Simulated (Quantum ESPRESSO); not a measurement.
## Collinear magnetic orders of BaCoS2 with Quantum ESPRESSO

Wanted: the moments of BaCoS2 and the energy of each order that was tried.

Method: PBE with U = 3.5 eV on Co d (ortho-atomic projectors); plane waves with GBRV 1.5 PBE potentials, no spin-orbit coupling, in Quantum ESPRESSO 7.5.

## 1. The starting structure

The structure is orthorhombic, space group Cmme (No. 67). Conventional cell: a = 6.441 Å, b = 6.493 Å, c = 8.941 Å, α = 90.00°, β = 90.00°, γ = 90.00°. Nearest to Ba lie 9 S at 3.12 to 3.54 Å and 1 Co at 3.53 Å. Co has 5 S at 2.29 to 2.43 Å nearest. Nearest to S lie 1 Co at 2.29 Å and 5 Ba at 3.12 to 3.27 Å. S has 4 Co at 2.43 Å and 4 Ba at 3.54 Å nearest. Farther neighbours and most contacts between anions are not listed.

The cell comes from the Crystallography Open Database.

## 2. Start 1: ferro ++

The signs are those of the starting moments on the seeded atoms, the atoms that are given a moment.

File pw.in:

```
&CONTROL
  calculation = 'scf'
  prefix = 'pwscf'
  outdir = './tmp'
  pseudo_dir = './pseudo'
  disk_io = 'nowf'
/
&SYSTEM
  ibrav = 0
  celldm(1) = 8
  nat = 8
  ntyp = 3
  ecutwfc = 40
  ecutrho = 280
  nbnd = 54
  occupations = 'smearing'
  smearing = 'fd'
  degauss = 0.00367493
  nspin = 2
  starting_magnetization(1) = 0
  starting_magnetization(2) = 0.1765
  starting_magnetization(3) = 0
/
&ELECTRONS
  conv_thr = 1.6d-08
  electron_maxstep = 150
  mixing_beta = 0.3
/
ATOMIC_SPECIES
Ba    137.3270 ba_pbe_v1.uspp.F.UPF
Co     58.9332 co_pbe_v1.2.uspp.F.UPF
S      32.0600 s_pbe_v1.4.uspp.F.UPF
CELL_PARAMETERS alat
   0.7607683054095   -0.7668272397966    0.0000000000000
   0.7607683054095    0.7668272397966    0.0000000000000
   0.0000000000000    0.0000000000000    2.1119106737286
ATOMIC_POSITIONS crystal
Ba      0.7500000000    0.2500000000    0.1981000000
Ba      0.2500000000    0.7500000000    0.8019000000
Co      0.7500000000    0.2500000000    0.5932000000
Co      0.2500000000    0.7500000000    0.4068000000
S       0.7500000000    0.2500000000    0.8496000000
S       0.2500000000    0.7500000000    0.1504000000
S       0.7500000000    0.7500000000    0.5000000000
S       0.2500000000    0.2500000000    0.5000000000
K_POINTS automatic
6 6 6 0 0 0
HUBBARD {ortho-atomic}
U Co-3d 3.5000
```

On the command line:

```
$ OMP_NUM_THREADS=1 mpirun -n 4 pw.x -nk 4 -in pw.in > pw.out
```

Output:

```text
Program PWSCF v.7.5 starts

     Message from routine setup:
     using ibrav=0 with symmetry is DISCOURAGED, use correct ibrav instead

     K-points division:     npool     =       4
     Subspace diagonalization in iterative solution of the eigenvalue problem:

     G-vector sticks info
     --------------------
     sticks:   dense  smooth     PW     G-vecs:    dense   smooth      PW
     Sum        1657     949    281                99833    43153    6917

     Using Slab Decomposition

     bravais-lattice index     =            0
     lattice parameter (alat)  =       8.0000  a.u.
     unit-cell volume          =    1261.6109 (a.u.)^3
     number of atoms/cell      =            8
     number of atomic types    =            3
     number of electrons       =        78.00
     number of Kohn-Sham states=           54
     kinetic-energy cutoff     =      40.0000  Ry
     charge density cutoff     =     280.0000  Ry
     scf convergence threshold =      1.6E-08
     mixing beta               =       0.3000
     number of iterations used =            8  plain     mixing
     Exchange-correlation=  SLA  PW   PBX  PBC
                           (   1   4   3   4   0   0   0)
     Hubbard projectors: ortho-atomic
     Hubbard parameters of DFT+U (Dudarev formulation) in eV:
     U(Co-3d) =  3.5000

     Internal variables: lda_plus_u =T, lda_plus_u_kind = 0

     Internal variables: orbital_resolved =F, hub_pot_fix =F, apply_U = F

     celldm(1)=   8.000000  celldm(2)=   0.000000  celldm(3)=   0.000000
     celldm(4)=   0.000000  celldm(5)=   0.000000  celldm(6)=   0.000000

     crystal axes: (cart. coord. in units of alat)
               a(1) = (   0.760768  -0.766827   0.000000 )
               a(2) = (   0.760768   0.766827   0.000000 )
               a(3) = (   0.000000   0.000000   2.111911 )

     reciprocal axes: (cart. coord. in units 2 pi/alat)
               b(1) = (  0.657230 -0.652037  0.000000 )
               b(2) = (  0.657230  0.652037 -0.000000 )
               b(3) = ( -0.000000  0.000000  0.473505 )

     PseudoPot. # 1 for Ba read from file:
     ba_pbe_v1.uspp.F.UPF
     Pseudo is Ultrasoft + core correction, Zval = 10.0
     Generated by new atomic code, or converted to UPF format
     Using radial grid of  907 points,  7 beta functions with:
                l(1) =   0
                l(2) =   0
                l(3) =   1
                l(4) =   1
                l(5) =   2
                l(6) =   2
                l(7) =   3
     Q(r) pseudized with  6 coefficients,  rinner =    1.700   1.700   1.700
                                                       1.700   1.700   1.700
                                                       1.700

     PseudoPot. # 2 for Co read from file:
     co_pbe_v1.2.uspp.F.UPF
     Pseudo is Ultrasoft + core correction, Zval = 17.0
     Generated by new atomic code, or converted to UPF format
     Using radial grid of  863 points,  6 beta functions with:
                l(1) =   0
                l(2) =   0
                l(3) =   1
                l(4) =   1
                l(5) =   2
                l(6) =   2
     Q(r) pseudized with  8 coefficients,  rinner =    1.200   1.200   1.200
                                                       1.200   1.200

     PseudoPot. # 3 for S  read from file:
     s_pbe_v1.4.uspp.F.UPF
     Pseudo is Ultrasoft + core correction, Zval =  6.0
     Generated by new atomic code, or converted to UPF format
     Using radial grid of  907 points,  6 beta functions with:
                l(1) =   0
                l(2) =   0
                l(3) =   1
                l(4) =   1
                l(5) =   2
                l(6) =   2
     Q(r) pseudized with  8 coefficients,  rinner =    1.300   1.300   1.300
                                                       1.300   1.300

     atomic species   valence    mass     pseudopotential
     Ba               10.00   137.32700     Ba( 1.00)
     Co               17.00    58.93320     Co( 1.00)
     S                 6.00    32.06000     S ( 1.00)

     Starting magnetic structure
     atomic species   magnetization
     Ba              0.000
     Co              0.176
     S               0.000

      8 Sym. Ops., with inversion, found ( 4 have fractional translation)

   Cartesian axes

     site n.     atom                  positions (alat units)
         1        Ba     tau(   1) = (   0.7607683  -0.3834136   0.4183695  )
         2        Ba     tau(   2) = (   0.7607683   0.3834136   1.6935412  )
         3        Co     tau(   3) = (   0.7607683  -0.3834136   1.2527854  )
         4        Co     tau(   4) = (   0.7607683   0.3834136   0.8591253  )
         5        S      tau(   5) = (   0.7607683  -0.3834136   1.7942793  )
         6        S      tau(   6) = (   0.7607683   0.3834136   0.3176314  )
         7        S      tau(   7) = (   1.1411525  -0.0000000   1.0559553  )
         8        S      tau(   8) = (   0.3803842   0.0000000   1.0559553  )

     number of k points=    52  Fermi-Dirac smearing, width (Ry)=  0.0037
                       cart. coord. in units 2pi/alat
        k(    1) = (   0.0000000   0.0000000   0.0000000), wk =   0.0046296
        k(    2) = (   0.0000000   0.0000000   0.0789175), wk =   0.0092593
        k(    3) = (   0.0000000   0.0000000   0.1578350), wk =   0.0092593
        k(    4) = (   0.0000000   0.0000000  -0.2367524), wk =   0.0046296
        k(    5) = (   0.1095384   0.1086729   0.0000000), wk =   0.0185185
        [... 47 further k-points ...]

     Dense  grid:    99833 G-vectors     FFT dimensions: (  48,  48,  90)

     Smooth grid:    43153 G-vectors     FFT dimensions: (  36,  36,  72)

     Check: negative core charge=   -0.000011
     Generating pointlists ...
     new r_m :   0.3036 (alat units)  2.4288 (a.u.) for type    1
     new r_m :   0.2234 (alat units)  1.7869 (a.u.) for type    2
     new r_m :   0.2234 (alat units)  1.7869 (a.u.) for type    3

     Initial potential from superposition of free atoms

     starting charge      75.9698, renormalised to      78.0000

     negative rho (up, down):  9.787E-02 9.787E-02

     STARTING HUBBARD OCCUPATIONS:

     =================== HUBBARD OCCUPATIONS ===================
     ------------------------ ATOM    3 ------------------------
     Tr[ns(  3)] (up, down, total) =   5.00000  2.00000  7.00000
     Atomic magnetic moment for atom   3 =   3.00000
     [... lines left out ...]
     ------------------------ ATOM    4 ------------------------
     Tr[ns(  4)] (up, down, total) =   5.00000  2.00000  7.00000
     Atomic magnetic moment for atom   4 =   3.00000
     [... lines left out ...]
     Number of occupied Hubbard levels =   14.0000

     Atomic wfc used for Hubbard projectors are orthogonalized

     Starting wfcs are   68 randomized atomic wfcs

     Self-consistent Calculation

     iteration #  1     ecut=    40.00 Ry     beta= 0.30
     Davidson diagonalization with overlap
     ethr =  1.00E-02,  avg # of iterations =  4.0

     =================== HUBBARD OCCUPATIONS ===================
     ------------------------ ATOM    3 ------------------------
     Tr[ns(  3)] (up, down, total) =   4.73605  1.25654  5.99259
     Atomic magnetic moment for atom   3 =   3.47950
     [... lines left out ...]
     ------------------------ ATOM    4 ------------------------
     Tr[ns(  4)] (up, down, total) =   4.73605  1.25654  5.99259
     Atomic magnetic moment for atom   4 =   3.47950
     [... lines left out ...]
     Number of occupied Hubbard levels =   11.9852

     negative rho (up, down):  9.414E-02 9.372E-02

     total energy              =    -832.16965255 Ry
     estimated scf accuracy    <       6.67731727 Ry

     total magnetization       =     6.50 Bohr mag/cell
     absolute magnetization    =     7.59 Bohr mag/cell

     iteration #  2     ecut=    40.00 Ry     beta= 0.30
     Davidson diagonalization with overlap
     ethr =  8.56E-03,  avg # of iterations =  2.6

     negative rho (up, down):  9.328E-02 9.293E-02

     total energy              =    -832.72215137 Ry
     estimated scf accuracy    <      14.37425141 Ry

     total magnetization       =     1.75 Bohr mag/cell
     absolute magnetization    =     1.84 Bohr mag/cell

     iteration #  3     ecut=    40.00 Ry     beta= 0.30
     Davidson diagonalization with overlap
     ethr =  8.56E-03,  avg # of iterations =  1.6

     negative rho (up, down):  9.182E-02 9.132E-02

     total energy              =    -834.13257423 Ry
     estimated scf accuracy    <       0.58511055 Ry

     total magnetization       =     5.77 Bohr mag/cell
     absolute magnetization    =     6.11 Bohr mag/cell

     [... further iterations left out ...]

     iteration # 18     ecut=    40.00 Ry     beta= 0.30
     Davidson diagonalization with overlap
     ethr =  8.75E-09,  avg # of iterations =  1.6

     negative rho (up, down):  8.752E-02 8.781E-02

     total energy              =    -834.33902411 Ry
     estimated scf accuracy    <       0.00000057 Ry

     total magnetization       =     5.87 Bohr mag/cell
     absolute magnetization    =     5.97 Bohr mag/cell

     iteration # 19     ecut=    40.00 Ry     beta= 0.30
     Davidson diagonalization with overlap
     ethr =  7.30E-10,  avg # of iterations =  2.5

     negative rho (up, down):  8.751E-02 8.780E-02

     total energy              =    -834.33902460 Ry
     estimated scf accuracy    <       0.00000012 Ry

     total magnetization       =     5.87 Bohr mag/cell
     absolute magnetization    =     5.97 Bohr mag/cell

     iteration # 20     ecut=    40.00 Ry     beta= 0.30
     Davidson diagonalization with overlap
     ethr =  1.48E-10,  avg # of iterations =  2.1

     negative rho (up, down):  8.752E-02 8.780E-02

     total energy              =    -834.33902465 Ry
     estimated scf accuracy    <       0.00000005 Ry

     total magnetization       =     5.87 Bohr mag/cell
     absolute magnetization    =     5.97 Bohr mag/cell

     iteration # 21     ecut=    40.00 Ry     beta= 0.30
     Davidson diagonalization with overlap
     ethr =  6.41E-11,  avg # of iterations =  2.0

     negative rho (up, down):  8.752E-02 8.781E-02

     Magnetic moment per site  (integrated on atomic sphere of radius R)
     atom   1 (R=0.304)  charge=  7.3946  magn=  0.0054
     atom   2 (R=0.304)  charge=  7.3946  magn=  0.0054
     atom   3 (R=0.223)  charge= 14.9403  magn=  2.4731
     atom   4 (R=0.223)  charge= 14.9403  magn=  2.4731
     atom   5 (R=0.223)  charge=  3.8021  magn=  0.0587
     atom   6 (R=0.223)  charge=  3.8021  magn=  0.0587
     atom   7 (R=0.223)  charge=  3.8221  magn=  0.1456
     atom   8 (R=0.223)  charge=  3.8221  magn=  0.1456

     End of self-consistent calculation

     =================== HUBBARD OCCUPATIONS ===================
     ------------------------ ATOM    3 ------------------------
     Tr[ns(  3)] (up, down, total) =   4.94010  2.39995  7.34005
     Atomic magnetic moment for atom   3 =   2.54015
     [... lines left out ...]
     ------------------------ ATOM    4 ------------------------
     Tr[ns(  4)] (up, down, total) =   4.94010  2.39995  7.34005
     Atomic magnetic moment for atom   4 =   2.54015
     [... lines left out ...]
     Number of occupied Hubbard levels =   14.6801

     Number of k-points >= 100: set verbosity='high' to print the bands.

     the Fermi energy is     9.1691 ev

!    total energy              =    -834.33902467 Ry
     estimated scf accuracy    <          7.2E-09 Ry
     smearing contrib. (-TS)   =      -0.00083716 Ry
     internal energy E=F+TS    =    -834.33818751 Ry

     The total energy is F=E-TS. E is the sum of the following terms:
     one-electron contribution =    -689.95877942 Ry
     hartree contribution      =     376.02602278 Ry
     xc contribution           =    -154.94541411 Ry
     ewald contribution        =    -365.59050443 Ry
     Hubbard energy            =       0.13048768 Ry

     total magnetization       =     5.87 Bohr mag/cell
     absolute magnetization    =     5.97 Bohr mag/cell

     convergence has been achieved in  21 iterations

=------------------------------------------------------------------------------=
   JOB DONE.
=------------------------------------------------------------------------------=
```

Run time: 5.9 min. Hardware: 4 MPI ranks of Arm Neoverse V1, shared host; peak memory 1.6 GiB; 24 min of CPU time.

Spin moment in the atom's sphere by atom:

```tsv
atom	spin moment in the atom's sphere (μB)
Ba1	0.01
Ba2	0.01
Co3	2.47
Co4	2.47
S5	0.06
S6	0.06
S7	0.15
S8	0.15
```

Read from the output:

* smearing term TS: 0.01139 eV
* magnetization: 5.871 μB
* absolute magnetization: 5.969 μB
* final state: ferromagnetic

Spin density in the ac plane of the conventional cell at fractional y = 0.250, with atoms of Ba and Co and S within 0.2 Å of it.

Values in e/Å³, 13 rows by 16 columns, each cell a mean:
```
0.0 0.0 0.0 0.0 0.0 0.0 0.0 0.0 0.0 0.0 0.0 0.0 0.0 0.0 0.0 0.0
0.0 0.0 0.0 0.0 0.0 0.0 0.0 0.0 0.0 0.0 0.0 0.0 0.0 0.0 0.0 0.0
0.0 0.0 0.0 0.0 0.0 0.0 0.0 0.0 0.0 0.0 0.0 0.0 0.0 0.0 0.0 0.0
0.0 0.0 0.0 0.0 0.0 0.0 0.0 0.0 0.0 0.0 0.0 0.0 0.0 0.0 0.0 0.0
1.6 0.5 0.0 0.0 0.0 0.0 0.0 0.0 0.0 0.0 0.0 0.0 0.0 0.0 0.2 1.2
3.9 0.6 0.0 0.0 0.0 0.0 0.0 0.0 0.0 0.0 0.0 0.0 0.0 0.0 0.1 2.4
0.0 0.1 0.0 0.0 0.0 0.0 0.1 0.2 0.1 0.2 0.0 0.0 0.0 0.0 0.0 0.1
0.0 0.0 0.0 0.0 0.0 0.0 0.1 2.9 4.9 0.7 0.0 0.0 0.0 0.0 0.0 0.0
0.0 0.0 0.0 0.0 0.0 0.0 0.1 0.6 0.5 0.3 0.0 0.0 0.0 0.0 0.0 0.0
0.0 0.0 0.0 0.0 0.0 0.0 0.0 0.0 0.0 0.0 0.0 0.0 0.0 0.0 0.0 0.0
0.0 0.0 0.0 0.0 0.0 0.0 0.0 0.0 0.0 0.0 0.0 0.0 0.0 0.0 0.0 0.0
0.0 0.0 0.0 0.0 0.0 0.0 0.0 0.0 0.0 0.0 0.0 0.0 0.0 0.0 0.0 0.0
0.0 0.0 0.0 0.0 0.0 0.0 0.0 0.0 0.0 0.0 0.0 0.0 0.0 0.0 0.0 0.0
```
Columns run along a (6.4 Å), rows up along c (8.9 Å), edges of the conventional cell, whose origin can differ from the input's. Atoms in or near the plane, at fractional coordinates: Ba at (0.00, 0.20), Ba at (0.50, 0.80), Co at (0.00, 0.59), Co at (0.50, 0.41), S at (0.00, 0.85), S at (0.50, 0.15).

Valence density in the ac plane of the conventional cell at fractional y = 0.250, with atoms of Ba and Co and S within 0.2 Å of it. It is the smooth field of the valence electrons, not physical close to the nuclei.

Values in e/Å³, 13 rows by 16 columns, each cell a mean:
```
 1  0  0  0  0  0  0  0  0  0  0  0  0  0  0  1
 1  1  1  0  0  0  1  1  1  1  1  0  0  0  1  1
 1  1  1  0  0  1  1  0 -1  1  1  0  0  0  1  1
 1  0  0  0  0  0  1  1  1  1  0  0  0  0  0  1
13  3  0  0  0  0  0  0  0  0  0  0  0  0  1  9
26  6  1  0  0  0  0  0  0  0  0  0  0  0  2 17
 1  0  0  0  0  0  0  2  3  1  0  0  0  0  0  1
 0  0  0  0  0  0  3 20 31  7  1  0  0  0  0  0
 0  0  0  0  0  0  1  4  6  2  0  0  0  0  0  0
 1  1  1  0  0  0  0  1  1  1  0  0  0  0  1  1
 0  1  1  0  0  0  1  1  1  1  1  0  0  1  1  0
 1  1  0  0  0  0  1  1  1  1  1  0  0  0  1  1
 0  0  0  0  0  0  0  0  0  0  0  0  0  0  0  0
```
Columns run along a (6.4 Å), rows up along c (8.9 Å), edges of the conventional cell, whose origin can differ from the input's. Atoms in or near the plane, at fractional coordinates: Ba at (0.00, 0.20), Ba at (0.50, 0.80), Co at (0.00, 0.59), Co at (0.50, 0.41), S at (0.00, 0.85), S at (0.50, 0.15).

[end of part 1 of 2]

[Logs and program files are shortened in this print: banners, set-up blocks, solver, clock and traceback lines can be left out without a mark of their own.]

[Logs are printed without paths, hosts, clocks, repeated set-up lines and the standing remarks that a program may print on its own settings, such as how far it seeks lower states.]

[Hosts, paths, dates, database ids (printed as entryN), source tags and the programs' standing remarks are cut or masked in the printed files.]

[Where a cell is said to come from a database of computed structures, the database is the Materials Project.]
